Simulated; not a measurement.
# Pt_Mg in MgO (Fm-3m), charge −1, part 2 of 2

How does the lattice of MgO (Fm-3m) respond to Pt_Mg at charge −1, and which states lie at the filling edge? The model is a cell of 54 host atoms with 1 Mg taken out and 1 Pt put in.

Plane-wave PAW DFT, r2SCAN; relaxation and single points of a defect supercell at fixed charge in a uniform background.

So far: Set-up; Relaxation, r2SCAN.

### 3. Single point on the relaxed structure

Level of this step: plane-wave PAW DFT, r2SCAN; single point of a charged defect supercell on the structure relaxed with r2SCAN; PAW set soft_1.

Defect states can disperse in a cell of this size, so the energy is taken again at a 2×2×2 shifted mesh, on the relaxed structure. This run also reports how far each state near the gap is spread, and the spin density at the nuclei.

The sampling is now a 2×2×2 shifted mesh.

The input, qm1_M1.point/input.yaml:

```yaml
crystal:
  checkpoint: "../qm1_M1.relax.run"
  host: checkpoint
total_charge: -1
basis:
  ecutwfc: 500
  xc_grid: 2
hamiltonian:
  xc: r2scan
  pseudopotentials: { kind: paw, paw: { folder: soft_1 } }
kpoints:
  mp_grid: { grid: [2, 2, 2], shift: [0.5, 0.5, 0.5] }
magnetization:
  spin_polarized: true
  initial_magnetization: 1
  spin_locking: { lock_magnetization: hard }
scf:
  occupations: { method: fermi_dirac, width: 0.01 }
  max_iter: 100
output:
  forces: true
  eigenvalues: true
  charged_corrections:
    epsilon: 3.24
    static_epsilon: 10.37
    defect_position: [0.666667, 0.666667, 0.333333]
  eigenstates: { localisation: true }
  populations: true
  efg: {}
checkpoint:
  read: "../qm1_M1.relax.run"
  write: "../qm1_M1.point.run"
  compress: false
  write_wavefunctions: false
  write_every: 100000
```

Command:

```bash
dft run input.yaml --threads 4 --pin off --max-ram 7536MiB --backend cpu --events-out ev --progress --plain --runs-dir out
```

Numbers of over 12 decimals in the logs are rounded to 6 here.

What it wrote:

```text
[...]
crystal.checkpoint: the structure is that of <dir>, a `relax` run, at its step 11: its result, under r2scan at a charge of -1 e; 54 atoms read, 0 with a starting moment; crystal.structure_sha256 for this input is
Pt: output.efg is read without spin–orbit coupling, which moves field gradients at and beside such atoms by some per cent and up to a factor of two; PAW files take it under magnetization.noncollinear and magnetization.spin_orbit
[...]
Crystal: 54 atoms, lattice volume = 502.776 Å³
Basis set: ecut = 500 eV, 12675 PW (Γ), exchange–correlation on 144×144×144 points (8 copies of the dense FFT grid, shifted against one another)
Bands: 275, of which v1, the nominal top of the filled ones, is band 221 counted from 1 (220 counted from 0)
Symmetry: 1 space group operations
[...]
k-points: 4 of 8 (time reversal used)
[...]
Stability of the state it starts from, as read at its close in the collinear treatment: not read, because the mixer in use, unlike msr1, does not test its closes by its own steps (another_mixer); its run was given moments
Starting moments: Σ|m| = 1 μB on 54 of 54 sites; this step starts from the density that it was given
[...]
SCF iter   8: F=-78046.728665 eV  HF=-78046.728665 eV  |F-HF|=2.21e-8  |Δ(HF+E_count)|=   1.65e-7  Δρ=2.32e-6 (↑2.32e-6 ↓2.29e-6)  dr2=5.79e-8  dr2_τ=1.66e-9  dr2_m=1.30e-9  M=1.000 μB ∫|m|=1.246 μB  ethr=2.27e-11  ⟨swp⟩=4.4  Hψ=8171  notcnv=0
SCF 1 converged in 8 iterations: F = -78046.728665 eV  dr2 = 5.79e-8
[...]
this state was not tested for a lower state beside it, because the mixer in use, unlike msr1, does not test its closes by its own steps (another_mixer; see scf.mixing.algorithm and scf.lower_state_search)
SCF converged after 8 iterations
Magnetization: 1.0000 μB (221.0000 up, 220.0000 down)
Absolute magnetization: 1.2473 μB (∫|ρ↑−ρ↓|, with the PAW one-centre terms)
[...]
Per-site moments (μB) at R_I (Å): [(0.00241006, 0.813447), (0.000703353, 0.854078), (-2.477999010526567e-5, 0.864905), [... 51 left out ...]
Free energy (F): -78046.728665 eV
[...]
Internal energy: -78046.728665 eV  (E = F + TS)
E sigma→0 (E₀):  -78046.728665 eV
Fermi energy:    12.575790 (↑ 12.696111, ↓ 12.575790) eV
[...]
--- Forces (eV/Å), atoms counted from 1 ---
  atom   1  Mg     0.00724807     0.00057029     0.01285058
  atom   2  O     -0.00120879    -0.02224745     0.00761030
  [... 18 atoms left out ...]
  atom  21  Mg    -0.01845220     0.00298814     0.00313801
  [... 6 atoms left out ...]
  atom  28  O      0.02294509     0.01110712    -0.02140891
  [... 3 atoms left out ...]
  atom  32  O      0.02350356    -0.02126038     0.01164572
  [... 1 atom left out ...]
  atom  34  O     -0.06362717    -0.03732737    -0.03685016
  atom  35  Mg    -0.01818896     0.00139787     0.00366783
  [... 8 atoms left out ...]
  atom  44  O      0.06194900     0.03563808     0.03774924
  atom  45  Mg     0.00395080    -0.00254893    -0.01152868
  atom  46  O     -0.02504016     0.02208460    -0.01085165
  [... 3 atoms left out ...]
  atom  50  O     -0.02582989    -0.01130805     0.02168412
  atom  51  Pt     0.00032484     0.00121668     0.00036929
  [... 3 atoms left out ...]
  max |Σ_I F_I| component: 1.78e-2 eV/Å
--- PAW observables at the nuclei: V_zz in 10²¹ V/m², potentials from the cell's mean, atoms counted from 1 ---
  [... 40 lines on atoms farther from the defect left out ...]
  atom  21  Mg V_zz =    -0.578147   η = 0.8862   by run symmetry: allowed
            electrostatic potential = -1106.111423 V   contact ρ = 7811.502756 e/Å³   contact ρ_s (e/Å³): all electrons -0.007704, valence -0.007574
  [... 12 lines on atoms farther from the defect left out ...]
  atom  28  O  V_zz =    +3.764933   η = 0.0888   by run symmetry: allowed
[...]
atom  32  O  V_zz =    +3.773315   η = 0.0889   by run symmetry: allowed
[...]
atom  34  O  V_zz =    -2.140308   η = 0.0042   by run symmetry: allowed
[...]
atom  35  Mg V_zz =    -0.580636   η = 0.8719   by run symmetry: allowed
[...]
atom  44  O  V_zz =    -2.142082   η = 0.0044   by run symmetry: allowed
[...]
atom  45  Mg V_zz =    -0.624086   η = 0.7845   by run symmetry: allowed
[...]
atom  46  O  V_zz =    +3.764553   η = 0.0884   by run symmetry: allowed
[...]
atom  50  O  V_zz =    +3.763658   η = 0.0890   by run symmetry: allowed
[...]
atom  51  Pt V_zz =   -33.448704   η = 0.0015   by run symmetry: allowed
[...]
--- Charged-cell corrections in eV (Makov–Payne, q = -1.000 e, ε = 3.240 of the electrons, 10.370 with the ions) ---
[...]
E_corr1          = +0.807157  (monopole, q²α_M/2εL)
  F Makov-Payne    = n/a  (the rows are of the electrons' constant alone; dft place-levels tells what screens the charge)
[...]
--- Band table (eV; the first three rows and the last of 8) ---
[...]
[... further k-points left out ...]
--- Löwdin populations: 54 sites ---
  site symbol       q [e]    m [muB]
     0     Mg      8.4351     0.0021
     1      O      7.4290     0.0006
  [... 18 atoms left out ...]
    20     Mg      8.4373    -0.0006
  [... 6 atoms left out ...]
    27      O      7.3302     0.0780
  [... 3 atoms left out ...]
    31      O      7.3300     0.0779
  [... 1 atom left out ...]
    33      O      7.4174    -0.0132
    34     Mg      8.4373    -0.0006
  [... 8 atoms left out ...]
    43      O      7.4174    -0.0132
    44     Mg      8.4369    -0.0006
    45      O      7.3302     0.0779
  [... 3 atoms left out ...]
    49      O      7.3302     0.0780
    50     Pt     17.7216     0.7145
  [... 3 atoms left out ...]
  spilling = 0.008507 (of n_electrons = 441.000000)
```

Run time: 2.4 min. Hardware: 4 threads of Arm Neoverse V1, shared host; peak memory 4 GiB.

Under r2SCAN at a 2×2×2 shifted mesh the largest force component on this structure is 0.06 eV/Å.

States next to the filling edge at the first k-point, on the run's own zero (eigenstates.tsv). The participation number counts the atoms that a state is spread over, of 54; bands count from 0.

```
spin  band  energy (eV)  occupation  participation  largest share on  share
down   214        8.101        1.00           27.0               O34   0.07
down   215        8.103        1.00           23.8               O34   0.08
down   216        9.680        1.00            2.0              Pt51   0.69
down   217        9.929        1.00            1.9              Pt51   0.72
down   218        9.933        1.00            1.9              Pt51   0.72
down   219       11.918        1.00            2.3              Pt51   0.64
down   220       13.284        0.00            2.2              Pt51   0.67
down   221       13.919        0.00           29.6              Pt51   0.12
down   222       15.517        0.00           24.2              Pt51   0.15
down   223       16.338        0.00           45.2              Pt51   0.05
down   224       16.668        0.00           29.5              Pt51   0.09
  up   215        8.092        1.00           23.5               O34   0.08
  up   216        9.604        1.00            2.0              Pt51   0.70
  up   217        9.651        1.00            1.9              Pt51   0.71
  up   218        9.655        1.00            2.0              Pt51   0.71
  up   219       11.526        1.00            2.7              Pt51   0.59
  up   220       11.628        1.00            2.3              Pt51   0.64
  up   221       13.756        0.00           25.1              Pt51   0.14
  up   222       15.368        0.00           26.9              Pt51   0.14
  up   223       16.312        0.00           46.0              Pt51   0.05
  up   224       16.671        0.00           29.6              Pt51   0.09
  up   225       16.695        0.00           33.8              Pt51   0.07
```

Under r2SCAN at the first k-point of a 2×2×2 shifted mesh, the highest filled state is spin down, spread over 2 of 54 atoms, and the lowest empty one, 1.37 eV above it, is spin down, spread over 2 of 54 atoms.

Löwdin populations of the atoms near the centre, and their excess over far atoms of the same element, which can also hold differences between inequivalent host sites (the log counts sites from 0):

| atom | distance from the centre (Å) | electrons | excess |
| --- | --- | --- | --- |
| Pt51 | 0.00 | 17.722 | - |
| O28 | 2.22 | 7.330 | -0.100 |
| O32 | 2.23 | 7.330 | -0.100 |
| O46 | 2.23 | 7.330 | -0.100 |
| O50 | 2.23 | 7.330 | -0.100 |
| O34 | 2.45 | 7.417 | -0.012 |
| O44 | 2.45 | 7.417 | -0.012 |
| Mg35 | 2.95 | 8.437 | 0.000 |

The largest moments in the atoms' spheres: Pt51 0.67, O28 0.07, O50 0.07, O32 0.07, O46 0.07, O34 -0.01 μB.

Isotropic hyperfine couplings from the contact spin densities (Fermi contact term with core polarisation, no dipolar part), the largest:

```
atom  isotope  distance from the centre (Å)  contact spin density (e/Å³)  A (MHz)
Pt51    195Pt                          0.00                        -22.9  -3311.1
 O28      17O                          2.22                        0.772    -69.4
 O50      17O                          2.23                        0.772    -69.4
 O46      17O                          2.23                        0.771    -69.3
 O32      17O                          2.23                        0.771    -69.2
 O44      17O                          2.45                       -0.217     19.5
 O34      17O                          2.45                       -0.217     19.5
 Mg1     25Mg                          4.20                        0.119     -4.8
Mg29     25Mg                          4.20                        0.119     -4.8
Mg19     25Mg                          4.20                        0.119     -4.8
```

From the caveats of place-levels on the r2SCAN run of this state at a 2×2×2 shifted mesh, each cut to its opening words:

- charge −1 (1 μB): its alignment with the host at atomic sites is doubtful: the cell is too small to show whether the defect's potential has decayed: take a larger one
- charge −1 (1 μB): flagged: stability check not made

### 4. Results

| Item | Value |
| --- | --- |
| charge | −1 |
| total moment | 1.00 μB, locked in the input |
| energy gained in the first finished relaxation of this state as set up | 3.94 eV, from the randomly displaced start |
| largest displacement from the ideal sites | 0.35 Å |
| neighbours of Pt51 | O 2.23, O 2.23, O 2.23, O 2.23, O 2.45, O 2.45 Å |
| correction by place-levels, image charge and alignment (r2SCAN) | -0.23 eV |
| move of Pt51 off its site | 0.00 Å |
| highest filled state at the first k-point | spin down, spread over 2 of 54 atoms |
| lowest empty state at the first k-point | 1.37 eV above it, spin down, spread over 2 of 54 atoms |
| largest moment in an atom's sphere | 0.67 μB on Pt51 |
| largest contact hyperfine coupling | -3311 MHz (195Pt, Pt51) |

In words: At charge −1 the cell relaxes by 3.94 eV from its start (a figure that depends in part on that start) in its first finished relaxation; after the last one (r2SCAN) atoms stand up to 0.35 Å from the ideal sites; at the first k-point the highest filled state is spread over 2 of 54 atoms and the lowest empty one lies 1.37 eV above it. place-levels (r2SCAN) holds charge −1 at 1 μB, and puts (0/−1) at 4.27 eV above the valence top, with a gap of 5.68 eV. The energy fell by 3.938 eV from the randomly displaced start; against the sites as typed, O34 ends farthest off, by 0.35 Å, once the mean shift is taken out. Against a neutral run at the same places, place-levels reads the difference in charge as narrow (1.06 Å where it is widest against the cell, wide from 1.26 Å); the carrier so read can be that of either run. Keep in mind: the images are only 8.9 Å apart; r2SCAN makes the gap too small and tends to spread out bound carriers; spin–orbit coupling, which can matter with heavy atoms, is left out.

[Logs are printed without paths, hosts, clocks, repeated set-up lines and the standing remarks that a program may print on its own settings, such as how far it seeks lower states.]

[Hosts, paths, dates, database ids (printed as entryN), source tags and the programs' standing remarks are cut or masked in the printed files.]

[A defect's name tells the site on which it was built; relaxed atoms can leave that site.]

[For some hosts the program warned that the k-mesh of the response run may be too coarse for force constants and the static dielectric constant; such warnings are not shown here.]
